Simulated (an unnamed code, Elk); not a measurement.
## Cost against accuracy in the optics of InF (model structure)

How far do the settings move the optical read-outs of InF (model structure)? The structure is a model built here, which may or may not match a known phase. It was built so: All Cl replaced by F in the Cmcm structure of InCl. The cell is first relaxed with the unnamed code.

Main program and level: Elk 11.2.3 (patched build); DFT, PBE, all-electron APW+lo, Dirac cores, scalar-relativistic bands, independent-particle optical response without local fields.

## 1. The structure

The structure is orthorhombic, space group Cmcm (No. 63). Conventional cell: a = 3.609 Å, b = 10.188 Å, c = 3.698 Å, α = 90.00°, β = 90.00°, γ = 90.00°. In has 1 F at 2.35 Å nearest. Nearest to F lie 1 In at 2.35 Å. All Cl replaced by F in the Cmcm structure of InCl. Farther neighbours and most contacts between anions are not listed.

## 2. Relaxation

The structure was built or cut out here, so it is relaxed before any spectrum is computed.

This step: DFT, PBE, plane-wave PAW, default files, scalar-relativistic, relaxation (unnamed code).

File input.yaml:

```yaml
crystal:
  lattice:
    - [1.80434108, -5.09386909, 0.0]
    - [1.80434108, 5.09386909, 0.0]
    - [0.0, 0.0, 3.69777554]
  atoms:
    - { symbol: In, position: [0.60969874, 0.39030126, 0.25] }
    - { symbol: In, position: [0.39030126, 0.60969874, 0.75] }
    - { symbol: F, position: [0.1595731, 0.8404269, 0.75] }
    - { symbol: F, position: [0.8404269, 0.1595731, 0.25] }
kpoints:
  mp_grid: { grid: [7, 7, 6] }
scf:
  occupations: { method: fermi_dirac, width: 0.05 }
hamiltonian:
  xc: pbe
output:
  forces: true
  stress: true
relax:
  f_tol: 0.02
  max_steps: 50
  cell: {}
```

Command:

```console
> dft run input.yaml --threads 4 --pin off --max-ram 8192MiB --backend cpu --events-out ev --progress --plain --runs-dir out
```

Numbers of over 12 decimals in the logs are rounded to 6 here.

What it wrote:

```text
Engine: dft, aarch64-unknown-linux-gnu
Pseudopotentials: kind: paw
Pseudopotential: In, paw, valence charge 13, recommended cutoff 420 eV (normal), In.paw
Pseudopotential: F, paw, valence charge 7, recommended cutoff 420 eV (normal), F.paw
Functional definition: PBE
  parameter kappa = 0.804
  parameter beta = 0.066725
  exchange = pbe_x(kappa = kappa, mu = beta*pi^2/3)
[...]
cell:  # Å, volume = 93.5445 Å³
    - [1.845075, -6.815883, 0.0]
    - [1.845075, 6.815883, 0.0]
    - [0.0, 0.0, 3.719224]
  atoms:
    - { symbol: In, position: [0.635489, 0.364511, 0.25] }
    - { symbol: In, position: [0.364511, 0.635489, 0.750000] }
    - { symbol: F, position: [0.194252, 0.805748, 0.750000] }
    - { symbol: F, position: [0.805748, 0.194252, 0.25] }
[key lines of the parts left out:]
SCF converged after 6 iterations
Free energy (F): -12813.435631 eV
Fermi energy:    5.417034 eV
P = ⅓ Tr σ = 0.0200 GPa (0.200 kbar)
```

It took 40 s on 4 threads of Arm Neoverse V2, shared host; peak memory 0.48 GiB.

The steps of the relaxation (22 of 29):

```tsv
step	energy less that of the first step (eV)	largest force component (eV/Å)	pressure (GPa)	volume (Å³)
1	0.0000	0.7023	9.86	67.97
2	-0.3789	0.1353	3.64	75.30
4	-0.4863	0.0823	-0.48	81.42
5	-0.4908	0.0375	-0.07	80.84
6	-0.4920	0.0065	-0.12	80.64
8	-0.4937	0.0091	0.02	80.11
9	-0.4938	0.0062	0.01	80.06
10*	-0.6068	0.0138	1.98	80.06
12	-0.6644	0.1680	0.92	86.21
13	-0.6133	0.4001	-1.37	89.89
14	-0.6636	0.0397	0.17	87.93
16	-0.6643	0.0004	0.02	87.98
17*	-0.7084	0.0039	0.35	87.98
18	-0.7174	0.0085	0.21	89.32
20	-0.7179	0.0012	0.00	91.23
21*	-0.7303	0.0035	0.11	91.23
22	-0.7292	0.0083	0.01	93.27
24	-0.7294	0.0009	-0.01	93.18
25	-0.7299	0.0004	0.00	92.99
26*	-0.7343	0.0013	0.03	92.99
28	-0.7337	0.0025	0.01	93.54
29*	-0.7349	0.0028	0.02	93.54
```

Relaxation steps marked * repeat the geometry before them on a plane-wave basis chosen anew for their cell, so energy and pressure can jump there. Other such steps can lie between the rows shown. Relaxation steps 13, 23 were tried and not accepted.

The run keeps the 8 symmetry operations that it works with, so distortions that break them were not tested.

```tsv
cell as run	before	after	change
a (Å)	5.404	7.061	+30.7 %
b (Å)	5.404	7.061	+30.7 %
c (Å)	3.698	3.719	+0.6 %
γ (°)	140.99	149.71	+6.2 %
volume (Å³/atom)	16.99	23.39	+37.6 %
```

The atoms that moved most (Å, as changes of fractional coordinates times the final cell):

```tsv
atom	dx	dy	dz	length
F4	0.000	0.473	0.000	0.473
F3	0.000	-0.473	0.000	0.473
In2	0.000	0.352	0.000	0.352
In1	0.000	-0.352	0.000	0.352
```

The relaxed structure:

```xyz
4
Lattice="1.8451 -6.8159 0.0000 1.8451 6.8159 0.0000 0.0000 0.0000 3.7192" Properties=species:S:1:pos:R:3 pbc="T T T"
In    1.8451   -1.8470    0.9298
In    1.8451    1.8470    2.7894
F     1.8451    4.1679    2.7894
F     1.8451   -4.1679    0.9298
```

The relaxation ends with a largest force component of 0.0028 eV/Å and a pressure of 0.02 GPa.

## 3. Ground state

The self-consistent density comes first; it also tells whether there is a gap, which decides the occupations and the need for a Drude term.

This step: DFT, PBE, all-electron APW+lo, Dirac cores, scalar-relativistic bands, ground state (Elk 11.2.3 (patched build)).

File elk.in:

```
tasks
  0
  120

xctype
  20

nempty
  14

lorbcnd
  .true.

rgkmax
  7.0

swidth
  0.0018375

maxscl
  100

epsengy
  1e-05

sppath
  './'

avec
  3.486685990222 -12.880152086234 0.000000000000
  3.486685990222 12.880152086234 0.000000000000
  0.000000000000 0.000000000000 7.028315224787

atoms
  2
  'In.in'
  2
  0.635488696400 0.364511303600 0.250000000000   0.000 0.000 0.000
  0.364511303600 0.635488696400 0.750000000000   0.000 0.000 0.000
  'F.in'
  2
  0.194251863400 0.805748136600 0.750000000000   0.000 0.000 0.000
  0.805748136600 0.194251863400 0.250000000000   0.000 0.000 0.000

ngridk
  9 9 9
```

Command:

```console
> OMP_NUM_THREADS=4 elk
```

What it wrote:

```text
┌─────────────────────────┐
│ Elk code version 11.2.3 │
└─────────────────────────┘

All units are atomic (Hartree, Bohr, etc.)

┌─────────────────────────────────────────────────┐
│ Ground-state run starting from atomic densities │
└─────────────────────────────────────────────────┘

Lattice vectors :
   3.486685990      -12.88015209       0.000000000
   3.486685990       12.88015209       0.000000000
   0.000000000       0.000000000       7.028315225

Reciprocal lattice vectors :
  0.9010254042     -0.2439095930       0.000000000
[...]
muffin-tins (core leakage)
  species : 1 (In)
[...]
species : 2 (F)
   atom 1                    :    8.778304912     ( -0.2906409229E-06)
   atom 2                    :    8.778304912     ( -0.2906409229E-06)
 total in muffin-tins        :    111.3637128
 total calculated charge     :    115.9994792
 total charge                :    116.0000000
 error                       :   0.5207966318E-03

┌──────────────────────────────┐
│ Self-consistent loop stopped │
└──────────────────────────────┘

Warning : core states of species 1 leak from the muffin-tin :   0.2963094463E-03

Wrote STATE.OUT
[key lines of the parts left out:]
total energy                :     -11966.367300973
```

Numbers from this step:

* total energy: -11966 Ha
* Fermi energy: 2.320 eV
* DOS at the Fermi level: 1.59e-7 states/eV/cell
* gap on the k-mesh: 1.587 eV
* direct gap on the mesh: 1.625 eV

There is a gap, 1.59 eV on this mesh (points off the mesh can give less), so no carriers' term is needed.

## 4. Independent particles

With the density converged, the vertical transitions are summed over the zone.

This step: DFT, PBE, all-electron APW+lo, Dirac cores, scalar-relativistic bands, independent-particle optical response without local fields (Elk 11.2.3 (patched build)).

elk.in, as its differences from that of step 3:

```diff
@@ -1,4 +1,8 @@
 tasks
-  0
-  120
+  121
+
+optcomp
+  1 1
+  2 2
+  3 3
 
@@ -17,9 +21,7 @@
 swidth
-  0.0018375
+  0.0055124
 
-maxscl
-  100
-
-epsengy
-  1e-05
+wplot
+  400 100 0
+  0.0 0.80849
```

Command:

```console
> OMP_NUM_THREADS=4 elk
```

What it wrote:

```text
┌─────────────────────────────────┐
│ Elk code version 11.2.3 started │
└─────────────────────────────────┘

Info(readinput): the functional depends on the density's gradient
 muffin-tin radial points multiplied by    2.00000
 (not where nrmtscf is given)

┌────────────────────┐
│ Current task : 121 │
└────────────────────┘
Info(checkmt): changed muffin-tin radius of species 1 (In) from   2.6000 to   2.4507
Info(checkmt): changed muffin-tin radius of species 2 (F) from   2.0000 to   1.8852

Info(findsymcrys): atomic basis shift (lattice) :
  0.5000000000       0.000000000       0.000000000
See GEOMETRY.OUT for new atomic positions

Info(dielectric):
 dielectric tensor written to EPSILON_ij.OUT
 optical conductivity written to SIGMA_ij.OUT
 for components
  i = 1, j = 1
  i = 2, j = 2
  i = 3, j = 3

┌──────────────────┐
│ Elk code stopped │
└──────────────────┘
```

Read-outs, printed or worked out from the files:

* electronic dielectric constant ε∞, mean over x, y and z (by symmetry where fewer were run): 5.549
* main peak of Im epsilon, first axis: 3.180 eV

Values under the direct gap are tails of Lorentzian lines. The Im ε by photon energy; read off at these points:

```tsv
photon energy (eV)	E ∥ x	E ∥ y	E ∥ z
0.0	0	0	0
1.0	0.111	0.0953	0.133
2.0	0.577	0.634	0.743
3.0	8.78	3.62	7.53
3.2	11.4	5.08	7.75
3.4	8.70	7.11	10.7
3.7	7.58	7.61	9.84
4.0	6.70	7.04	7.22
5.0	3.87	4.67	2.81
6.0	2.83	2.75	1.92
7.0	1.75	2.26	2.02
8.0	2.05	1.85	1.99
9.0	1.47	1.20	1.36
10.0	0.987	0.870	0.907
11.0	0.990	1.16	1.01
12.0	0.485	0.504	0.609
13.0	0.451	0.342	0.369
14.0	0.477	0.455	0.365
15.0	0.484	0.672	0.530
16.0	0.674	0.609	0.695
17.0	0.650	0.651	0.580
18.0	0.531	0.498	0.523
19.0	0.507	0.560	0.533
20.0	0.641	0.614	0.672
21.0	0.463	0.418	0.440
```

The Im ε (E ∥ x) has its highest peak at 3.19 eV. 

## 5. RPA with local fields

Local fields let the induced charge screen the field inside the cell, which as a rule lowers ε, most along directions where the density is uneven.

This step: DFT, PBE, all-electron APW+lo, Dirac cores, scalar-relativistic bands, RPA, optical limit (Elk 11.2.3 (patched build)).

elk.in, as its differences from that of step 4:

```diff
@@ -1,3 +1,9 @@
 tasks
-  121
+  320
+
+fxctype
+  1
+
+gmaxrf
+  2.2
```

Command:

```console
> OMP_NUM_THREADS=4 elk
```

What it wrote:

```text
┌─────────────────────────────────┐
│ Elk code version 11.2.3 started │
└─────────────────────────────────┘

Info(readinput): the functional depends on the density's gradient
 muffin-tin radial points multiplied by    2.00000
 (not where nrmtscf is given)

┌────────────────────┐
│ Current task : 320 │
└────────────────────┘
Info(checkmt): changed muffin-tin radius of species 1 (In) from   2.6000 to   2.4507
Info(checkmt): changed muffin-tin radius of species 2 (F) from   2.0000 to   1.8852

Info(findsymcrys): atomic basis shift (lattice) :
  0.5000000000       0.000000000       0.000000000
See GEOMETRY.OUT for new atomic positions
```

The run was cut off at its time limit.

## 6. ALDA kernel

The adiabatic LDA kernel adds short-range exchange and correlation to the response; in crystals it binds no excitons.

This step: DFT, PBE, all-electron APW+lo, Dirac cores, scalar-relativistic bands, linear-response TDDFT with the ALDA kernel, optical limit (Elk 11.2.3 (patched build)).

elk.in, as its differences from that of step 5:

```diff
@@ -4,3 +4,3 @@
 fxctype
-  1
+  3
```

Command:

```console
> OMP_NUM_THREADS=4 elk
```

What it wrote:

```text
┌─────────────────────────────────┐
│ Elk code version 11.2.3 started │
└─────────────────────────────────┘

Info(readinput): the functional depends on the density's gradient
 muffin-tin radial points multiplied by    2.00000
 (not where nrmtscf is given)

Info(elk): several copies of Elk may be running in this path
(this could be intentional, or result from a previous crash,
 or arise from an incorrect MPI compilation)

┌────────────────────┐
│ Current task : 320 │
└────────────────────┘
Info(checkmt): changed muffin-tin radius of species 1 (In) from   2.6000 to   2.4507
Info(checkmt): changed muffin-tin radius of species 2 (F) from   2.0000 to   1.8852

Info(findsymcrys): atomic basis shift (lattice) :
  0.5000000000       0.000000000       0.000000000
See GEOMETRY.OUT for new atomic positions
```

The run was cut off at its time limit.

## 7. Loss at finite momentum

At finite momentum transfer the loss function −Im 1/ε shows plasmons and single-particle transitions.

This step: DFT, PBE, all-electron APW+lo, Dirac cores, scalar-relativistic bands, RPA, finite momentum transfer (Elk 11.2.3 (patched build)).

elk.in, as its differences from that of step 6:

```diff
@@ -4,3 +4,3 @@
 fxctype
-  3
+  1
 
@@ -9,6 +9,4 @@
 
-optcomp
-  1 1
-  2 2
-  3 3
+vecql
+  0.222222222222 0.000000000000 0.000000000000
 
@@ -31,3 +29,3 @@
   400 100 0
-  0.0 0.80849
+  0.0 1.10248
```

Command:

```console
> OMP_NUM_THREADS=4 elk
```

What it wrote:

```text
┌─────────────────────────────────┐
│ Elk code version 11.2.3 started │
└─────────────────────────────────┘

Info(readinput): the functional depends on the density's gradient
 muffin-tin radial points multiplied by    2.00000
 (not where nrmtscf is given)

Info(elk): several copies of Elk may be running in this path
(this could be intentional, or result from a previous crash,
 or arise from an incorrect MPI compilation)

┌────────────────────┐
│ Current task : 320 │
└────────────────────┘
Info(checkmt): changed muffin-tin radius of species 1 (In) from   2.6000 to   2.4507
Info(checkmt): changed muffin-tin radius of species 2 (F) from   2.0000 to   1.8852

Info(findsymcrys): atomic basis shift (lattice) :
  0.5000000000       0.000000000       0.000000000
See GEOMETRY.OUT for new atomic positions
```

The run was cut off at its time limit.

## 8. Outcome

```yaml
electronic_dielectric_constant_eps_infinity_mean_over_x_y_and_z_by_symmetry_where_fewer_were_run_independent_particles: 5.55
main_peak_of_im_epsilon_first_axis: 3.18 eV
```

What this shows: On the mesh the gap is 1.59 eV and the least direct gap 1.62 eV. Excitons and phonon-assisted transitions are missing, and so are local fields; PBE gaps are as a rule too small, which pulls the onset down and ε∞ up. Spin-orbit coupling is left out although heavy atoms are present. The sum runs over mesh points, so small or evenly spaced maxima can still be ripples of the mesh. The cell grew by 38 % in the relaxation, which can come from the guessed start or, where layers or molecules are weakly bound, from the missing dispersion term; a larger cell lowers ε. Besides steps told in other documents, this task had 3 steps that ran out of time; those not told in a step above aren't shown.

[Machine, clock and banner lines and Python warnings are left out of the logs.]

[Logs are printed without paths, hosts, clocks, repeated set-up lines and the standing remarks that a program may print on its own settings, such as how far it seeks lower states.]

[Hosts, paths, dates, database ids (printed as entryN), source tags and the programs' standing remarks are cut or masked in the printed files.]
